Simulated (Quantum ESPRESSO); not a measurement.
# TiC (Fm-3m): what a setting does to the phonons, part 2 of 3

Which settings are enough for the phonons of TiC (Fm-3m)?

Quantum ESPRESSO 7.5; DFT LDA, scalar-relativistic, plane waves, PseudoDojo norm-conserving pseudopotentials.

So far. Step 5 (Linear response at Γ): The acoustic modes at Γ come out as far as 1.5 cm⁻¹ from zero, where they should vanish, a small numerical error. The relaxed cell has a = 4.263 Å (conventional setting).

The database entry behind the starting cell differs from later determinations by our own check (0.1 to 0.3 % short, probably kX units), so it need not match the best structure at ambient conditions.

### 6. Zone-centre analysis

A rigid shift of the crystal must cost nothing, but grids and finite bases break this; the acoustic sum rule is imposed before the matrix is diagonalised again.

File dynmat.in:

```
&INPUT
  fildyn = 'g.dyn'
  asr    = 'simple'
  fileig = 'dynmat.eig'
/
```

The run is started by

```
$ dynmat.x -in dynmat.in > dynmat.out
```

What it wrote:

```text
[banner, memory and clock lines left out]
Program DYNMAT v.7.5

     Reading Dynamical Matrix from file g.dyn
     ...Force constants read
     ...epsilon and Z* not read (not found on file)
     A direction for q was not specified:TO-LO splitting will be absent

     Polarizability (A^3 units)
     multiply by 1.000000 for Clausius-Mossotti correction
         0.000000    0.000000    0.000000
         0.000000    0.000000    0.000000
         0.000000    0.000000    0.000000

     IR activities are in (D/A)^2/amu units

# mode   [cm-1]    [THz]      IR
    1     -0.00   -0.0000    0.0000
    2      0.00    0.0000    0.0000
    3      0.00    0.0000    0.0000
    4    552.16   16.5532    0.0000
    5    552.16   16.5532    0.0000
    6    552.16   16.5532    0.0000
```

Elapsed: 0.45 s, on 1 thread of Arm Neoverse V1, shared host.

Unit eigenvectors of the mass-weighted matrix after the sum rule; no LO-TO term. The modes at Γ (shares of kinetic energy by element, %):

| mode | frequency (cm⁻¹) | symmetry | Ti % | C % |
| --- | --- | --- | --- | --- |
| 1 | 0.0 | acoustic | 80 | 20 |
| 2 | 0.0 | acoustic | 80 | 20 |
| 3 | 0.0 | acoustic | 80 | 20 |
| 4 | 552.2 | T1u | 20 | 80 |
| 5 | 552.2 | T1u | 20 | 80 |
| 6 | 552.2 | T1u | 20 | 80 |

Displacements in mode 4 (552.2 cm⁻¹), the largest set to 1:
```
Ti1  0.00  0.00 -0.25
C2   0.00  0.00  1.00
```

The rule moves no optical mode by more than 0.1 cm⁻¹.

### 7. Self-consistent run for the response, k mesh 4×4×4

The response is a sum over the zone, so the k mesh is scanned at a fixed cell.

File scf.in:

```
&CONTROL
  calculation = 'scf'
  prefix      = 'x'
  outdir      = './tmp'
  pseudo_dir  = './pseudo'
  tprnfor     = .true.
  tstress     = .true.
/
&SYSTEM
  ibrav       = 2
  celldm(1)   = 8.05573418
  nat         = 2
  ntyp        = 2
  ecutwfc     = 92.0
  occupations = 'smearing'
  smearing    = 'mv'
  degauss     = 0.02
/
&ELECTRONS
  conv_thr         = 1.0d-12
  mixing_beta      = 0.7
  electron_maxstep = 100
/
ATOMIC_SPECIES
 Ti     47.8670  Ti.upf
 C      12.0110  C.upf
ATOMIC_POSITIONS crystal
 Ti     0.000000000   0.000000000   0.000000000
 C      0.500000000   0.500000000   0.500000000
K_POINTS automatic
 4 4 4 0 0 0
```

The run is started by

```
$ OMP_NUM_THREADS=1 mpirun -n 8 pw.x -nk 8 -in scf.in > scf.out
```

What it wrote:

```text
[banners, grids, parts of the stress and lines that vanish by symmetry left out]
[banner, memory and clock lines left out]
Program PWSCF v.7.5

[...]
kinetic-energy cutoff     =      92.0000  Ry
     charge density cutoff     =     368.0000  Ry
     scf convergence threshold =      1.0E-12
[...]
Exchange-correlation= SLA  PW   NOGX NOGC
                           (   1   4   0   0   0   0   0)
[...]
48 Sym. Ops., with inversion, found
[...]
number of k points=     8  Marzari-Vanderbilt smearing, width (Ry)=  0.0200
[...]
End of self-consistent calculation
[...]
the Fermi energy is    15.0269 ev
!    total energy              =    -130.89305005 Ry
[...]
convergence has been achieved in  16 iterations
[...]
atom    1 type  1   force =     0.00000000    0.00000000    0.00000000
     atom    2 type  2   force =    -0.00000000   -0.00000000   -0.00000000
     Total force =     0.000000     Total SCF correction =     0.000000
[...]
total   stress  (Ry/bohr**3)                   (kbar)     P=      -10.90
[...]
XML data file, charge density, pseudopotentials, collected wavefunctions
```

It took 1.7 s on 8 MPI ranks.

### 8. Linear response at Γ, k mesh 4×4×4

It starts from a fresh copy of the ground state of step 7.

File ph.in:

```
phonons
&INPUTPH
  prefix       = 'x'
  outdir       = './tmp'
  fildyn       = 's.dyn'
  tr2_ph       = 1.0d-18
  alpha_mix(1) = 0.4
  nmix_ph      = 8
/
0.000000000000 0.000000000000 0.000000000000
```

The run is started by

```
$ OMP_NUM_THREADS=1 mpirun -n 8 ph.x -nk 8 -in ph.in > ph.out
```

What it wrote:

```text
[banners, grids, parts of the stress and lines that vanish by symmetry left out]
[banner, memory and clock lines left out]
Program PHONON v.7.5

[...]
Exchange-correlation= PW
                           (   1   4   0   0   0   0   0)
[...]
kinetic-energy cut-off    =      92.0000  Ry
     charge density cut-off    =     368.0000  Ry
     convergence threshold     =      1.0E-18
[...]
Exchange-correlation= PW
                           (   1   4   0   0   0   0   0)
[...]
q = (   0.0000000   0.0000000   0.0000000 )
     49 Sym.Ops. (with q -> -q+G )
     G cutoff =  604.9205  (  15593 G-vectors)     FFT grid: ( 36, 36, 36)
     number of k points=     8  Marzari-Vanderbilt smearing, width (Ry)=  0.0200
[...]
Mode symmetry, O_h (m-3m)  point group:
[...]
Representation #   1 modes #   1   2   3
[...]
End of self-consistent calculation
     Convergence has been achieved
     Representation #   2 modes #   4   5   6
[...]
End of self-consistent calculation
     Convergence has been achieved
[...]
q = (    0.000000000   0.000000000   0.000000000 )
[...]
freq (    1) =       0.063431 [THz] =       2.115844 [cm-1]
     freq (    2) =       0.063431 [THz] =       2.115844 [cm-1]
     freq (    3) =       0.063431 [THz] =       2.115844 [cm-1]
     freq (    4) =      14.703456 [THz] =     490.454513 [cm-1]
     freq (    5) =      14.703456 [THz] =     490.454513 [cm-1]
     freq (    6) =      14.703456 [THz] =     490.454513 [cm-1]
[...]
Mode symmetry, O_h (m-3m)  point group:
     freq (   1-   3) =          2.1  [cm-1]   --> T_1u G_15  G_4- I
     freq (   4-   6) =        490.5  [cm-1]   --> T_1u G_15  G_4- I
```

Wall time 9.9 s (8 MPI ranks); 78 s of CPU time.

### 9. Ground state, k mesh 6×6×6

Changes to scf.in since step 7:

```diff
@@ -30,2 +30,2 @@
 K_POINTS automatic
- 4 4 4 0 0 0
+ 6 6 6 0 0 0
```

The run is started by

```
$ OMP_NUM_THREADS=1 mpirun -n 8 pw.x -nk 8 -in scf.in > scf.out
```

What it wrote:

```text
[banners, grids, parts of the stress and lines that vanish by symmetry left out]
[banner, memory and clock lines left out]
Program PWSCF v.7.5

[...]
kinetic-energy cutoff     =      92.0000  Ry
     charge density cutoff     =     368.0000  Ry
     scf convergence threshold =      1.0E-12
[...]
Exchange-correlation= SLA  PW   NOGX NOGC
                           (   1   4   0   0   0   0   0)
[...]
48 Sym. Ops., with inversion, found
[...]
number of k points=    16  Marzari-Vanderbilt smearing, width (Ry)=  0.0200
[...]
End of self-consistent calculation
[...]
the Fermi energy is    15.1600 ev
!    total energy              =    -130.89575532 Ry
[...]
convergence has been achieved in  18 iterations
[...]
atom    1 type  1   force =     0.00000000    0.00000000    0.00000000
     atom    2 type  2   force =     0.00000000    0.00000000    0.00000000
     Total force =     0.000000     Total SCF correction =     0.000000
[...]
total   stress  (Ry/bohr**3)                   (kbar)     P=        0.54
[...]
XML data file, charge density, pseudopotentials, collected wavefunctions
```

The job ended after 2.5 s (8 MPI ranks).

### 10. Linear response at Γ, k mesh 6×6×6

It starts from a fresh copy of the ground state of step 9.

ph.in is that of step 8.

The run is started by

```
$ OMP_NUM_THREADS=1 mpirun -n 8 ph.x -nk 8 -in ph.in > ph.out
```

What it wrote:

```text
[banners, grids, parts of the stress and lines that vanish by symmetry left out]
[banner, memory and clock lines left out]
Program PHONON v.7.5

[...]
Exchange-correlation= PW
                           (   1   4   0   0   0   0   0)
[...]
kinetic-energy cut-off    =      92.0000  Ry
     charge density cut-off    =     368.0000  Ry
     convergence threshold     =      1.0E-18
[...]
Exchange-correlation= PW
                           (   1   4   0   0   0   0   0)
[...]
q = (   0.0000000   0.0000000   0.0000000 )
     49 Sym.Ops. (with q -> -q+G )
     G cutoff =  604.9205  (  15593 G-vectors)     FFT grid: ( 36, 36, 36)
     number of k points=    16  Marzari-Vanderbilt smearing, width (Ry)=  0.0200
[...]
Mode symmetry, O_h (m-3m)  point group:
[...]
Representation #   1 modes #   1   2   3
[...]
End of self-consistent calculation
     Convergence has been achieved
     Representation #   2 modes #   4   5   6
[...]
End of self-consistent calculation
     Convergence has been achieved
[...]
q = (    0.000000000   0.000000000   0.000000000 )
[...]
freq (    1) =       0.069395 [THz] =       2.314764 [cm-1]
     freq (    2) =       0.069395 [THz] =       2.314764 [cm-1]
     freq (    3) =       0.069395 [THz] =       2.314764 [cm-1]
     freq (    4) =      14.792474 [THz] =     493.423808 [cm-1]
     freq (    5) =      14.792474 [THz] =     493.423808 [cm-1]
     freq (    6) =      14.792474 [THz] =     493.423808 [cm-1]
[...]
Mode symmetry, O_h (m-3m)  point group:
     freq (   1-   3) =          2.3  [cm-1]   --> T_1u G_15  G_4- I
     freq (   4-   6) =        493.4  [cm-1]   --> T_1u G_15  G_4- I
```

Run time: 16 s. Hardware: 8 MPI ranks; 2.1 min of CPU time.

### 11. Self-consistent run for the response, k mesh 8×8×8

Changes to scf.in since step 9:

```diff
@@ -30,2 +30,2 @@
 K_POINTS automatic
- 6 6 6 0 0 0
+ 8 8 8 0 0 0
```

The run is started by

```
$ OMP_NUM_THREADS=1 mpirun -n 8 pw.x -nk 8 -in scf.in > scf.out
```

What it wrote:

```text
[banners, grids, parts of the stress and lines that vanish by symmetry left out]
[banner, memory and clock lines left out]
Program PWSCF v.7.5

[...]
kinetic-energy cutoff     =      92.0000  Ry
     charge density cutoff     =     368.0000  Ry
     scf convergence threshold =      1.0E-12
[...]
Exchange-correlation= SLA  PW   NOGX NOGC
                           (   1   4   0   0   0   0   0)
[...]
48 Sym. Ops., with inversion, found
[...]
number of k points=    29  Marzari-Vanderbilt smearing, width (Ry)=  0.0200
[...]
End of self-consistent calculation
[...]
the Fermi energy is    15.2128 ev
!    total energy              =    -130.89644082 Ry
[...]
convergence has been achieved in  20 iterations
[...]
atom    1 type  1   force =    -0.00000000   -0.00000000   -0.00000000
     atom    2 type  2   force =     0.00000000    0.00000000    0.00000000
     Total force =     0.000000     Total SCF correction =     0.000000
[...]
total   stress  (Ry/bohr**3)                   (kbar)     P=        0.01
[...]
XML data file, charge density, pseudopotentials, collected wavefunctions
```

Wall time 4.2 s (8 MPI ranks); 33 s of CPU time.

### 12. Zone-centre response, k mesh 8×8×8

It starts from a fresh copy of the ground state of step 11.

ph.in is that of step 10.

The run is started by

```
$ OMP_NUM_THREADS=1 mpirun -n 8 ph.x -nk 8 -in ph.in > ph.out
```

What it wrote:

```text
[banners, grids, parts of the stress and lines that vanish by symmetry left out]
[banner, memory and clock lines left out]
Program PHONON v.7.5

[...]
Exchange-correlation= PW
                           (   1   4   0   0   0   0   0)
[...]
kinetic-energy cut-off    =      92.0000  Ry
     charge density cut-off    =     368.0000  Ry
     convergence threshold     =      1.0E-18
[...]
Exchange-correlation= PW
                           (   1   4   0   0   0   0   0)
[...]
q = (   0.0000000   0.0000000   0.0000000 )
     49 Sym.Ops. (with q -> -q+G )
     G cutoff =  604.9205  (  15593 G-vectors)     FFT grid: ( 36, 36, 36)
     number of k points=    29  Marzari-Vanderbilt smearing, width (Ry)=  0.0200
[...]
Mode symmetry, O_h (m-3m)  point group:
[...]
Representation #   1 modes #   1   2   3
[...]
End of self-consistent calculation
     Convergence has been achieved
     Representation #   2 modes #   4   5   6
[...]
End of self-consistent calculation
     Convergence has been achieved
[...]
q = (    0.000000000   0.000000000   0.000000000 )
[...]
freq (    1) =       0.063975 [THz] =       2.133960 [cm-1]
     freq (    2) =       0.063975 [THz] =       2.133960 [cm-1]
     freq (    3) =       0.063975 [THz] =       2.133960 [cm-1]
     freq (    4) =      16.923982 [THz] =     564.523282 [cm-1]
     freq (    5) =      16.923982 [THz] =     564.523282 [cm-1]
     freq (    6) =      16.923982 [THz] =     564.523282 [cm-1]
[...]
Mode symmetry, O_h (m-3m)  point group:
     freq (   1-   3) =          2.1  [cm-1]   --> T_1u G_15  G_4- I
     freq (   4-   6) =        564.5  [cm-1]   --> T_1u G_15  G_4- I
```

Run time: 28 s. Hardware: 8 MPI ranks.

### 13. Ground state, k mesh 10×10×10

Changes to scf.in since step 11:

```diff
@@ -30,2 +30,2 @@
 K_POINTS automatic
- 8 8 8 0 0 0
+ 10 10 10 0 0 0
```

The run is started by

```
$ OMP_NUM_THREADS=1 mpirun -n 8 pw.x -nk 8 -in scf.in > scf.out
```

What it wrote:

```text
[banners, grids, parts of the stress and lines that vanish by symmetry left out]
[banner, memory and clock lines left out]
Program PWSCF v.7.5

[...]
kinetic-energy cutoff     =      92.0000  Ry
     charge density cutoff     =     368.0000  Ry
     scf convergence threshold =      1.0E-12
[...]
Exchange-correlation= SLA  PW   NOGX NOGC
                           (   1   4   0   0   0   0   0)
[...]
48 Sym. Ops., with inversion, found
[...]
number of k points=    47  Marzari-Vanderbilt smearing, width (Ry)=  0.0200
[...]
End of self-consistent calculation
[...]
the Fermi energy is    15.2766 ev
!    total energy              =    -130.89664329 Ry
[...]
convergence has been achieved in  19 iterations
[...]
atom    1 type  1   force =     0.00000000    0.00000000    0.00000000
     atom    2 type  2   force =     0.00000000    0.00000000    0.00000000
     Total force =     0.000000     Total SCF correction =     0.000000
[...]
total   stress  (Ry/bohr**3)                   (kbar)     P=        0.23
[...]
XML data file, charge density, pseudopotentials, collected wavefunctions
```

Elapsed: 5.4 s, on 8 MPI ranks.

### 14. Zone-centre response, k mesh 10×10×10

It starts from a fresh copy of the ground state of step 13.

ph.in is that of step 12.

The run is started by

```
$ OMP_NUM_THREADS=1 mpirun -n 8 ph.x -nk 8 -in ph.in > ph.out
```

What it wrote:

```text
[banners, grids, parts of the stress and lines that vanish by symmetry left out]
[banner, memory and clock lines left out]
Program PHONON v.7.5

[...]
Exchange-correlation= PW
                           (   1   4   0   0   0   0   0)
[...]
kinetic-energy cut-off    =      92.0000  Ry
     charge density cut-off    =     368.0000  Ry
     convergence threshold     =      1.0E-18
[...]
Exchange-correlation= PW
                           (   1   4   0   0   0   0   0)
[...]
q = (   0.0000000   0.0000000   0.0000000 )
     49 Sym.Ops. (with q -> -q+G )
     G cutoff =  604.9205  (  15593 G-vectors)     FFT grid: ( 36, 36, 36)
     number of k points=    47  Marzari-Vanderbilt smearing, width (Ry)=  0.0200
[...]
Mode symmetry, O_h (m-3m)  point group:
[...]
Representation #   1 modes #   1   2   3
[...]
End of self-consistent calculation
     Convergence has been achieved
     Representation #   2 modes #   4   5   6
[...]
End of self-consistent calculation
     Convergence has been achieved
[...]
q = (    0.000000000   0.000000000   0.000000000 )
[...]
freq (    1) =       0.030831 [THz] =       1.028415 [cm-1]
     freq (    2) =       0.030831 [THz] =       1.028415 [cm-1]
     freq (    3) =       0.030831 [THz] =       1.028415 [cm-1]
     freq (    4) =      16.489567 [THz] =     550.032738 [cm-1]
     freq (    5) =      16.489567 [THz] =     550.032738 [cm-1]
     freq (    6) =      16.489567 [THz] =     550.032738 [cm-1]
[...]
Mode symmetry, O_h (m-3m)  point group:
     freq (   1-   3) =          1.0  [cm-1]   --> T_1u G_15  G_4- I
     freq (   4-   6) =        550.0  [cm-1]   --> T_1u G_15  G_4- I
```

Wall time 41 s (8 MPI ranks).

### 15. Self-consistent run for the response, k mesh 12×12×12

Changes to scf.in since step 13:

```diff
@@ -30,2 +30,2 @@
 K_POINTS automatic
- 10 10 10 0 0 0
+ 12 12 12 0 0 0
```

The run is started by

```
$ OMP_NUM_THREADS=1 mpirun -n 8 pw.x -nk 8 -in scf.in > scf.out
```

What it wrote:

```text
[banners, grids, parts of the stress and lines that vanish by symmetry left out]
[banner, memory and clock lines left out]
Program PWSCF v.7.5

[...]
kinetic-energy cutoff     =      92.0000  Ry
     charge density cutoff     =     368.0000  Ry
     scf convergence threshold =      1.0E-12
[...]
Exchange-correlation= SLA  PW   NOGX NOGC
                           (   1   4   0   0   0   0   0)
[...]
48 Sym. Ops., with inversion, found
[...]
number of k points=    72  Marzari-Vanderbilt smearing, width (Ry)=  0.0200
[...]
End of self-consistent calculation
[...]
the Fermi energy is    15.2455 ev
!    total energy              =    -130.89670263 Ry
[...]
convergence has been achieved in  18 iterations
[...]
atom    1 type  1   force =     0.00000000   -0.00000000    0.00000000
     atom    2 type  2   force =     0.00000000    0.00000000   -0.00000000
     Total force =     0.000000     Total SCF correction =     0.000000
[...]
total   stress  (Ry/bohr**3)                   (kbar)     P=       -0.05
[...]
XML data file, charge density, pseudopotentials, collected wavefunctions
```

Wall time 7.7 s (8 MPI ranks).

### 16. Linear response at Γ, k mesh 12×12×12

It starts from a fresh copy of the ground state of step 15.

ph.in is that of step 14.

The run is started by

```
$ OMP_NUM_THREADS=1 mpirun -n 8 ph.x -nk 8 -in ph.in > ph.out
```

What it wrote:

```text
[banners, grids, parts of the stress and lines that vanish by symmetry left out]
[banner, memory and clock lines left out]
Program PHONON v.7.5

[...]
Exchange-correlation= PW
                           (   1   4   0   0   0   0   0)
[...]
kinetic-energy cut-off    =      92.0000  Ry
     charge density cut-off    =     368.0000  Ry
     convergence threshold     =      1.0E-18
[...]
Exchange-correlation= PW
                           (   1   4   0   0   0   0   0)
[...]
q = (   0.0000000   0.0000000   0.0000000 )
     49 Sym.Ops. (with q -> -q+G )
     G cutoff =  604.9205  (  15593 G-vectors)     FFT grid: ( 36, 36, 36)
     number of k points=    72  Marzari-Vanderbilt smearing, width (Ry)=  0.0200
[...]
Mode symmetry, O_h (m-3m)  point group:
[...]
Representation #   1 modes #   1   2   3
[...]
End of self-consistent calculation
     Convergence has been achieved
     Representation #   2 modes #   4   5   6
[...]
End of self-consistent calculation
     Convergence has been achieved
[...]
q = (    0.000000000   0.000000000   0.000000000 )
[...]
freq (    1) =      -0.020517 [THz] =      -0.684372 [cm-1]
     freq (    2) =      -0.020517 [THz] =      -0.684372 [cm-1]
     freq (    3) =      -0.020517 [THz] =      -0.684372 [cm-1]
     freq (    4) =      16.570877 [THz] =     552.744973 [cm-1]
     freq (    5) =      16.570877 [THz] =     552.744973 [cm-1]
     freq (    6) =      16.570877 [THz] =     552.744973 [cm-1]
[...]
Mode symmetry, O_h (m-3m)  point group:
     freq (   1-   3) =         -0.7  [cm-1]   --> T_1u G_15  G_4- I
     freq (   4-   6) =        552.7  [cm-1]   --> T_1u G_15  G_4- I
```

Elapsed: 60 s, on 8 MPI ranks.

(Part 2 of 3 ends here.)

[Host names and launcher messages were left out of these logs when they were recorded.]

[Logs are printed without paths, hosts, clocks, repeated set-up lines and the standing remarks that a program may print on its own settings, such as how far it seeks lower states.]

[Hosts, paths, dates, database ids (printed as entryN), source tags and the programs' standing remarks are cut or masked in the printed files.]
